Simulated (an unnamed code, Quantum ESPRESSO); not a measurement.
**MnPd (P4/mmm): electron–phonon coupling with Quantum ESPRESSO**

It takes space group P4/mmm (No. 123, tetragonal). The conventional cell has a = 2.889 Å, b = 2.889 Å, c = 3.441 Å, α = 90.00°, β = 90.00°, γ = 90.00°. Mn has 8 Pd at 2.67 Å and 4 Mn at 2.89 Å nearest. Nearest to Pd lie 8 Mn at 2.67 Å and 4 Pd at 2.89 Å. Farther neighbours are not listed.

| Quantity | Value |
| --- | --- |
| method | DFT PBEsol, scalar-relativistic, plane waves, PAW (and 1 further level or step) |
| program | unnamed code and Quantum ESPRESSO 7.5 |
| settings of one run | cutoff 420 eV, 6×6×4 k-mesh, Fermi-Dirac occupations, smearing width 0.1 eV, collinear spin, 8×8×8 scattering mesh, electron occupations off, 2×2×2 q-mesh, starting moments 4.2 0.42 μB |
| notes | The run is spin-polarised, with a total moment of 4.36 μB a cell (absolute 4.42). The program’s warnings: eigensolver not converged. The resistivity is not converged: the component that moves most changes by 248 % between the two finest meshes at 300 K. In the run quoted no mode is imaginary at the wavevectors of the 2×2×2 mesh; wavevectors off that mesh are interpolated. Only scattering by harmonic phonons counts; impurities, grain boundaries, magnons and spin disorder and thermal expansion are left out. The magnetic order is the one started from and need not be the ground state. |
| run | PBEsol, q 2×2×2, k 6×6×4, scattering 8×8×8 (Fermi–Dirac smearing of 0.1 eV) |
| coupling constant λ | spin up: 0.120; spin down: 0.189 |
| log mean phonon energy ħω_log | spin up: 19.7 meV; spin down: 16.0 meV |
| states at the Fermi level | spin up: 0.699 states/eV/spin/cell; spin down: 0.577 states/eV/spin/cell |
| resistivity at 300 K | 6.30, 6.30, 3.57 μΩ cm (xx, yy, zz) |
| Drude plasma energy | spin up: 3.66, 3.66, 4.33 eV (xx, yy, zz); spin down: 1.90, 1.90, 4.94 eV (xx, yy, zz) |
| resistivity times mean free path | 20.4, 20.4, 7.30 × 10⁻¹⁶ Ω m² (xx, yy, zz) |
| Hall coefficient at 300 K | -12, -12, -7.7 (field along x, y, z) × 10⁻¹¹ m³/C |
| change between its two finest scattering meshes | λ 62 %, resistivity at 300 K 248 % |
| time of that run | 70 s |
| coupling λ by Gaussian sums at 0.2 eV, Quantum ESPRESSO, GBRV, cutoff 707 eV, q 2×2×2, k 8×8×6 | 0.658 |

On the last rung that gave a resistivity at the base settings (q 2×2×2, k 6×6×4, scattering 8×8×8), MnPd (P4/mmm) has λ = 0.15 and a phonon-limited resistivity of 5.39 μΩ cm at 300 K. Under gradient-corrected functionals ph.x can misplace modes where the density is low; no frozen-phonon run checks these frequencies.

Wall times in the study that this comes from, which may hold more runs than are used here (PBEsol, spin-polarised, MnPd, 2 atoms), on shared hosts:

| program | run | k-mesh | cutoff | q-mesh | dense mesh | hardware | runs | wall time |
| --- | --- | --- | --- | --- | --- | --- | --- | --- |
| unnamed code | SCF | 6×6×6 | 420 eV | – | – | 4 threads of Arm Neoverse V2 | 1 | 1.4 s |
| unnamed code | cell relaxation | 10×10×8 | 420 eV | – | – | 4 threads of Arm Neoverse V2 | 2 | 8.6 to 13 s each |
| unnamed code | DFPT phonons and electron-phonon coupling | 6×6×4 | 420 eV | 2×2×2 | 8×8×8 | 4 threads of Arm Neoverse V2 | 1 | 70 s |

Each time is that of one step. Some steps read the files of earlier runs, which need not all be listed here.

[Hosts, paths, dates, database ids (printed as entryN), source tags and the programs' standing remarks are cut or masked in the printed files.]
